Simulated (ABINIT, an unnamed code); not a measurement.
# Mo (Im-3m): electron-phonon coupling, part 3 of 6

Aim: phonons of metallic Mo (Im-3m) and how strongly they couple to the electrons.

ABINIT 10.8.3; DFT PBE, scalar-relativistic, plane waves, PseudoDojo norm-conserving pseudopotentials.

So far. Step 3 (Relaxation): The volume changes by +1.4 % in this run and stands +1.4 % from the first cell. Step 4 (Ground state): The cell stands at -0.57 GPa: the relaxation ran with a smoothed and higher cutoff, and the difference is a stress of the finite basis. The relaxed cell has a = 3.162 Å (conventional setting).

## 7. Interpolated phonon bands

anaddb transforms the dynamical matrices to force constants and back along the path; points of the mesh come back as solved, but for the sum rule and, in polar crystals, the LO-TO term at Γ; the rest is interpolation.

File anaddb.abi:

```
ddb_filepath "all_DDB"
output_file "anaddb.abo"
outdata_prefix "anaddb"
ifcflag 1
ngqpt 4 4 4
nqshft 1
q1shft 0.0 0.0 0.0
asr 1
chneut 0
dipdip 0
dipquad 0
quadquad 0
enunit 0
eivec 0
nph1l 62
qph1l 
    0.0 0.0 0.0 1.0
    0.05 -0.05 0.05 1.0
    0.1 -0.1 0.1 1.0
    0.15 -0.15 0.15 1.0
    0.2 -0.2 0.2 1.0
    0.25 -0.25 0.25 1.0
    0.3 -0.3 0.3 1.0
    0.35 -0.35 0.35 1.0
    0.4 -0.4 0.4 1.0
    0.45 -0.45 0.45 1.0
    0.5 -0.5 0.5 1.0
    0.45 -0.45 0.5 1.0
    0.4 -0.4 0.5 1.0
    0.35 -0.35 0.5 1.0
    0.3 -0.3 0.5 1.0
    0.25 -0.25 0.5 1.0
    0.2 -0.2 0.5 1.0
    0.15 -0.15 0.5 1.0
    0.1 -0.1 0.5 1.0
    0.05 -0.05 0.5 1.0
    0.0 0.0 0.5 1.0
    0.0 0.0 0.45 1.0
    0.0 0.0 0.4 1.0
    0.0 0.0 0.35 1.0
    0.0 0.0 0.3 1.0
    0.0 0.0 0.25 1.0
    0.0 0.0 0.2 1.0
    0.0 0.0 0.15 1.0
    0.0 0.0 0.1 1.0
    0.0 0.0 0.05 1.0
    0.0 0.0 0.0 1.0
    0.025 0.025 0.025 1.0
    0.05 0.05 0.05 1.0
    0.075 0.075 0.075 1.0
    0.1 0.1 0.1 1.0
    0.125 0.125 0.125 1.0
    0.15 0.15 0.15 1.0
    0.175 0.175 0.175 1.0
    0.2 0.2 0.2 1.0
    0.225 0.225 0.225 1.0
    0.25 0.25 0.25 1.0
    0.275 0.175 0.275 1.0
    0.3 0.1 0.3 1.0
    0.325 0.025 0.325 1.0
    0.35 -0.05 0.35 1.0
    0.375 -0.125 0.375 1.0
    0.4 -0.2 0.4 1.0
    0.425 -0.275 0.425 1.0
    0.45 -0.35 0.45 1.0
    0.475 -0.425 0.475 1.0
    0.5 -0.5 0.5 1.0
    0.25 0.25 0.25 1.0
    0.225 0.225 0.275 1.0
    0.2 0.2 0.3 1.0
    0.175 0.175 0.325 1.0
    0.15 0.15 0.35 1.0
    0.125 0.125 0.375 1.0
    0.1 0.1 0.4 1.0
    0.075 0.075 0.425 1.0
    0.05 0.05 0.45 1.0
    0.025 0.025 0.475 1.0
    0.0 0.0 0.5 1.0
```

File mrgddb.in:

```
all_DDB
merged
8
dfpt_gammao_DDB
dfpt_qo_DS1_DDB
dfpt_qo_DS2_DDB
dfpt_qo_DS3_DDB
dfpt_qo_DS4_DDB
dfpt_qo_DS5_DDB
dfpt_qo_DS6_DDB
dfpt_qo_DS7_DDB
```

Command:

```bash
> mrgddb < mrgddb.in > mrgddb.log
> OMP_NUM_THREADS=1 anaddb anaddb.abi > anaddb.log
```

Numbers of over 12 decimals in the logs are rounded to 6 here.

anaddb.abo, the main output file:

```text
[banners, grids, parts of the stress and lines that vanish by symmetry left out]
-outvars_anaddb: echo values of input variables ----------------------

 Flags :
[...]
Phonon wavevector (reduced coordinates) :  0.00000  0.00000  0.00000
 Phonon energies in Hartree :
[...]
Phonon frequencies in cm-1    :
-  0.000000E+00  0.000000E+00  0.000000E+00
[...]
Phonon wavevector (reduced coordinates) :  0.05000 -0.05000  0.05000
 Phonon energies in Hartree :
[...]
Phonon frequencies in cm-1    :
-  3.686711E+01  3.686711E+01  6.384117E+01
[...]
Phonon wavevector (reduced coordinates) :  0.10000 -0.10000  0.10000
 Phonon energies in Hartree :
[...]
Phonon frequencies in cm-1    :
-  7.117279E+01  7.117279E+01  1.223817E+02
[...]
Phonon wavevector (reduced coordinates) :  0.15000 -0.15000  0.15000
 Phonon energies in Hartree :
[...]
Phonon frequencies in cm-1    :
-  1.012011E+02  1.012011E+02  1.719031E+02
  Phonon wavevector (reduced coordinates) :  0.20000 -0.20000  0.20000
 Phonon energies in Hartree :
[...]
Phonon frequencies in cm-1    :
-  1.263071E+02  1.263071E+02  2.103575E+02
  Phonon wavevector (reduced coordinates) :  0.25000 -0.25000  0.25000
 Phonon energies in Hartree :
[...]
Phonon frequencies in cm-1    :
-  1.464279E+02  1.464279E+02  2.359868E+02
  Phonon wavevector (reduced coordinates) :  0.30000 -0.30000  0.30000
 Phonon energies in Hartree :
[...]
Phonon frequencies in cm-1    :
-  1.614755E+02  1.614755E+02  2.463208E+02
  Phonon wavevector (reduced coordinates) :  0.35000 -0.35000  0.35000
 Phonon energies in Hartree :
[...]
Phonon frequencies in cm-1    :
-  1.713353E+02  1.713353E+02  2.394574E+02
  Phonon wavevector (reduced coordinates) :  0.40000 -0.40000  0.40000
 Phonon energies in Hartree :
[...]
Phonon frequencies in cm-1    :
-  1.764681E+02  1.764681E+02  2.176132E+02
  Phonon wavevector (reduced coordinates) :  0.45000 -0.45000  0.45000
 Phonon energies in Hartree :
[...]
Phonon frequencies in cm-1    :
-  1.783007E+02  1.783007E+02  1.911951E+02
  Phonon wavevector (reduced coordinates) :  0.50000 -0.50000  0.50000
 Phonon energies in Hartree :
[...]
Phonon frequencies in cm-1    :
-  1.786312E+02  1.786312E+02  1.786312E+02
  Phonon wavevector (reduced coordinates) :  0.45000 -0.45000  0.50000
 Phonon energies in Hartree :
[...]
Phonon frequencies in cm-1    :
-  1.784976E+02  1.818432E+02  1.819963E+02
  Phonon wavevector (reduced coordinates) :  0.40000 -0.40000  0.50000
 Phonon energies in Hartree :
[...]
Phonon frequencies in cm-1    :
-  1.779961E+02  1.900976E+02  1.911670E+02
  Phonon wavevector (reduced coordinates) :  0.35000 -0.35000  0.50000
 Phonon energies in Hartree :
[...]
Phonon frequencies in cm-1    :
-  1.768400E+02  2.001448E+02  2.039068E+02
[...]
Phonon wavevector (reduced coordinates) :  0.17500  0.17500  0.32500
 Phonon energies in Hartree :
[...]
Phonon frequencies in cm-1    :
-  2.014439E+02  2.044616E+02  2.219901E+02
  Phonon wavevector (reduced coordinates) :  0.15000  0.15000  0.35000
 Phonon energies in Hartree :
[...]
Phonon frequencies in cm-1    :
-  1.952097E+02  2.032005E+02  2.287582E+02
  Phonon wavevector (reduced coordinates) :  0.12500  0.12500  0.37500
 Phonon energies in Hartree :
[...]
Phonon frequencies in cm-1    :
-  1.869057E+02  2.014921E+02  2.360004E+02
  Phonon wavevector (reduced coordinates) :  0.10000  0.10000  0.40000
 Phonon energies in Hartree :
[...]
Phonon frequencies in cm-1    :
-  1.769366E+02  1.993420E+02  2.430805E+02
  Phonon wavevector (reduced coordinates) :  0.07500  0.07500  0.42500
 Phonon energies in Hartree :
[...]
Phonon frequencies in cm-1    :
-  1.662672E+02  1.969866E+02  2.493595E+02
  Phonon wavevector (reduced coordinates) :  0.05000  0.05000  0.45000
 Phonon energies in Hartree :
[...]
Phonon frequencies in cm-1    :
-  1.564473E+02  1.948237E+02  2.542774E+02
  Phonon wavevector (reduced coordinates) :  0.02500  0.02500  0.47500
 Phonon energies in Hartree :
[...]
Phonon frequencies in cm-1    :
-  1.493935E+02  1.932941E+02  2.574058E+02
  Phonon wavevector (reduced coordinates) :  0.00000  0.00000  0.50000
 Phonon energies in Hartree :
[...]
Phonon frequencies in cm-1    :
-  1.468088E+02  1.927410E+02  2.584787E+02
-
```

This step gave:

```
lowest frequency on the path : 0 cm⁻¹
```

Anaddb. Phonon branches along the path, in cm⁻¹:

```
    point  branch 1  branch 2  branch 3
        Γ         0         0         0
  halfway       146       146       236
        H       179       179       179
  halfway       171       213       231
        N       147       193       258
  halfway       113       131       193
        Γ         0         0         0
  halfway       160       160       198
        P       209       209       209
  halfway       202       220       220
        H       179       179       179
jump to P       209       209       209
  halfway       187       202       236
        N       147       193       258
```

The phonon branches as a text plot (rows in cm⁻¹):

```
    253 |                  *****                               **
    242 |       **        *                                   *
    232 |     **         *      *                            *
    221 |         *     *                     *   ****      *
    210 |    *          ***                 ** ***    *    *
    199 |              *   **              * **  *******    ****
    188 |          *  *      **  *                      *       *
    178 |         *******      *          * *            **   *
    167 |   *    *       **     * *
    156 |       *          *               *                   *
    145 |     **            ****         *                      *
    135 |                       **        *
    124 |  * *                     *
    113 |                        *
    102 |   *                     *     **
     92 |                         * *
     81 |                          *
     70 |  *                       *    *
     59 | *                         *  *
     48 |                           **
     38 | *                            *
     27 |                            *
     16 |
      5 |*                            *
         Γ           H       N        Γ         P        H|P    N
```

All branches are real along the path.

## 8. Density of states

Sums over the zone need many more wavevectors than were solved, so the interpolation is sampled on a dense mesh.

File anaddb.abi:

```
ddb_filepath "all_DDB"
output_file "anaddb.abo"
outdata_prefix "anaddb"
ifcflag 1
ngqpt 4 4 4
nqshft 1
q1shft 0.0 0.0 0.0
asr 1
chneut 0
dipdip 0
dipquad 0
quadquad 0
prtdos 2
ng2qpt 20 20 20
dosdeltae 4.5563e-06
ntemper 11
temperinc 100.0
tempermin 0.0
```

Command:

```bash
> OMP_NUM_THREADS=1 anaddb anaddb.abi > anaddb.log
```

anaddb.abo, the main output file:

```text
[banners, grids, parts of the stress and lines that vanish by symmetry left out]
-outvars_anaddb: echo values of input variables ----------------------

 Flags :
     ifcflag         1
 Miscellaneous information :
         asr         1
      chneut         0
 Interatomic Force Constants Inputs :
      dipdip         0
     dipquad         0
    quadquad         0
      ifcana         0
      ifcout         0
 Description of grid 1 :
        brav         1
       ngqpt         4         4         4
      nqshft         1
      q1shft
                     0.00000000E+00  0.00000000E+00  0.00000000E+00
 Phonon DOS information :
   dosdeltae  4.55630000E-06
    dossmear  4.55633525E-06
 Description of grid 2 (Fourier interp. or BZ sampling):
      ng2qpt        20        20        20
      ngrids         4
      q2shft         0.00000000E+00  0.00000000E+00  0.00000000E+00

================================================================================

 read the DDB information and perform some checks

  ==== Info on the Cryst% object ====
 Real(R)+Recip(G) space primitive vectors, cartesian coordinates (Bohr,Bohr^-1):
 R(1)= -2.9873013  2.9873013  2.9873013  G(1)=  0.0000000  0.1673751  0.1673751
 R(2)=  2.9873013 -2.9873013  2.9873013  G(2)=  0.1673751  0.0000000  0.1673751
 R(3)=  2.9873013  2.9873013 -2.9873013  G(3)=  0.1673751  0.1673751  0.0000000
 Unit cell volume ucvol=  1.0663434E+02 bohr^3
 Angles (23,13,12)=  1.09471221E+02  1.09471221E+02  1.09471221E+02 degrees
 Time-reversal symmetry is present
 Reduced atomic positions [iatom, xred, symbol]:
    1)    0.0000000  0.0000000  0.0000000  Mo

 DDB file with 8 blocks has been read.

================================================================================

 Calculation of the interatomic forces

       Homogeneous q point set in the B.Z.
 Grid q points  :       64
  1)   0.00000000E+00  0.00000000E+00  0.00000000E+00
  2)   2.50000000E-01  0.00000000E+00  0.00000000E+00
  3)   5.00000000E-01  0.00000000E+00  0.00000000E+00
  4)  -2.50000000E-01  0.00000000E+00  0.00000000E+00
  5)   0.00000000E+00  2.50000000E-01  0.00000000E+00
  6)   2.50000000E-01  2.50000000E-01  0.00000000E+00
  7)   5.00000000E-01  2.50000000E-01  0.00000000E+00
  8)  -2.50000000E-01  2.50000000E-01  0.00000000E+00
  9)   0.00000000E+00  5.00000000E-01  0.00000000E+00
 10)   2.50000000E-01  5.00000000E-01  0.00000000E+00
 11)   5.00000000E-01  5.00000000E-01  0.00000000E+00
 12)  -2.50000000E-01  5.00000000E-01  0.00000000E+00
 13)   0.00000000E+00 -2.50000000E-01  0.00000000E+00
 14)   2.50000000E-01 -2.50000000E-01  0.00000000E+00
[...]
58)   2.50000000E-01  5.00000000E-01 -2.50000000E-01
 59)   5.00000000E-01  5.00000000E-01 -2.50000000E-01
 60)  -2.50000000E-01  5.00000000E-01 -2.50000000E-01
 61)   0.00000000E+00 -2.50000000E-01 -2.50000000E-01
 62)   2.50000000E-01 -2.50000000E-01 -2.50000000E-01
 63)   5.00000000E-01 -2.50000000E-01 -2.50000000E-01
 64)  -2.50000000E-01 -2.50000000E-01 -2.50000000E-01

 The interatomic forces have been obtained

================================================================================

 Calculation of phonon density of states

 Average speed of sound partial sums:     0.1854619065E-02 (at units)
-                                   =           4.0573 [km/s]

 Debye frequency from partial sums:     0.1524424854E-02 (Ha)
-                                 =     0.1003023370E+02 (THz)
-Debye temperature from partial sums:     0.4813752962E+03 (K)

 Average speed of sound:     0.2004319943E-02 (at units)
-                      =           4.3848 [km/s]

 Debye frequency from DOS:     0.1647473163E-02 (Ha)
-                        =     0.1083985268E+02 (THz)
-Debye temperature from DOS:     0.5202308791E+03 (K)

-
```

Read from the output:

```yaml
share_of_modes_beyond_3i_cm_minus1_on_the_dense_interpolated_mesh: 0
zero_point_energy_per_atom: 34.85 meV
heat_capacity_at_300_k: 23.27 J/(mol atoms K)
vibrational_entropy_at_300_k: 29.19 J/(mol atoms K)
```

The phonon density of states has structure finer than the step of the table below, so its rows give means over 10 cm⁻¹, whole bins alone (the curve runs from -30 to 288 cm⁻¹). Peaks (cm⁻¹: height): 200.0: 0.0364, 244.0: 0.0359.

Tetrahedra. Table of phonon density of states by wavenumber; means over each step:

```
wavenumber (cm⁻¹)  phonon density of states (1/cm⁻¹/cell)
                0                                       0
               10                                  1.3e-5
               20                                  5.0e-5
               30                                  1.8e-4
               40                                  3.6e-4
               50                                  6.4e-4
               60                                  9.5e-4
               70                                 0.00135
               80                                 0.00186
               90                                 0.00249
              100                                 0.00329
              110                                 0.00435
              120                                 0.00573
              130                                 0.00773
              140                                  0.0110
              150                                  0.0174
              160                                  0.0208
              170                                  0.0246
              180                                  0.0295
              190                                  0.0309
              200                                  0.0339
              210                                  0.0228
              220                                  0.0147
              230                                  0.0214
              240                                  0.0298
              250                                  0.0129
              260                                 0.00131
              270                                       0
```

Harmonic thermodynamic functions per atom, summed over the density of states scaled to three modes an atom; melting is ignored. Thermodynamic functions:

```
T (K)  F_vib (meV/atom)  S (J/mol-atom/K)  C_V (J/mol-atom/K)
    0             34.85                 0                   0
   50              34.7             1.272               4.122
  100             32.56              7.45               14.12
  200             17.97             20.09               21.39
  300             -7.82             29.19               23.27
  400            -41.75             35.99               23.98
  500            -81.95             41.39               24.32
  600            -127.2             45.84               24.51
  700            -176.7             49.63               24.62
  800            -229.9             52.92                24.7
  900            -286.3             55.83               24.75
 1000            -345.5             58.44               24.79
```

At 300 K the heat capacity has reached 93 % of the Dulong-Petit value.

## 9. Levels on a dense mesh

The coupling is a sum over pairs of states at the Fermi level and needs a much denser mesh than the density does.

File nscf.abi:

```
# bands on a dense mesh
iscf -2
getden_filepath "gso_DEN"
tolwfr 1.0d-16
nbdbuf 2
prtwf 1

# basis, mesh and filling
ecut 36.0
ngkpt 32 32 32
nshiftk 1
shiftk 0.0 0.0 0.0
istwfk *1
occopt 7
tsmear 0.01
nband 13
nstep 100
diemac 1000000.0
prtebands 0
prtgsr 0

# cell and atoms
acell 5.174157669 5.174157669 5.174157669
rprim 
    -0.5773502692 0.5773502692 0.5773502692
    0.5773502692 -0.5773502692 0.5773502692
    0.5773502692 0.5773502692 -0.5773502692
ntypat 1
znucl 42
natom 1
typat 1
xred 
    0.0 0.0 0.0
pp_dirpath "./pseudo"
pseudos "Mo.upf"
```

Command:

```bash
> OMP_NUM_THREADS=1 mpirun -n 16 abinit nscf.abi > nscf.log
```

nscf.abo, the main output file:

```text
[banners, grids, parts of the stress and lines that vanish by symmetry left out]
- input  file    -> nscf.abi
- output file    -> nscf.abo
- root for input  files -> nscfi
[...]
Symmetries : space group Im -3 m (#229); Bravais cI (body-center cubic)
[...]
mpw =        1144          nfft =       27000          nkpt =         897
[...]
== DATASET  1 ==================================================================
[...]
cutoff_energies: {ecut:  36.0, pawecutdg:  -1.0, }
[...]
-outvars: echo values of variables after computation
            acell      5.1741576690E+00  5.1741576690E+00  5.1741576690E+00 Bohr
================================================================================
```

(Part 3 of 6 ends here.)

[Host names and launcher messages were left out of these logs when they were recorded.]

[Logs are printed without paths, hosts, clocks, repeated set-up lines and the standing remarks that a program may print on its own settings, such as how far it seeks lower states.]

[Hosts, paths, dates, database ids (printed as entryN), source tags and the programs' standing remarks are cut or masked in the printed files.]
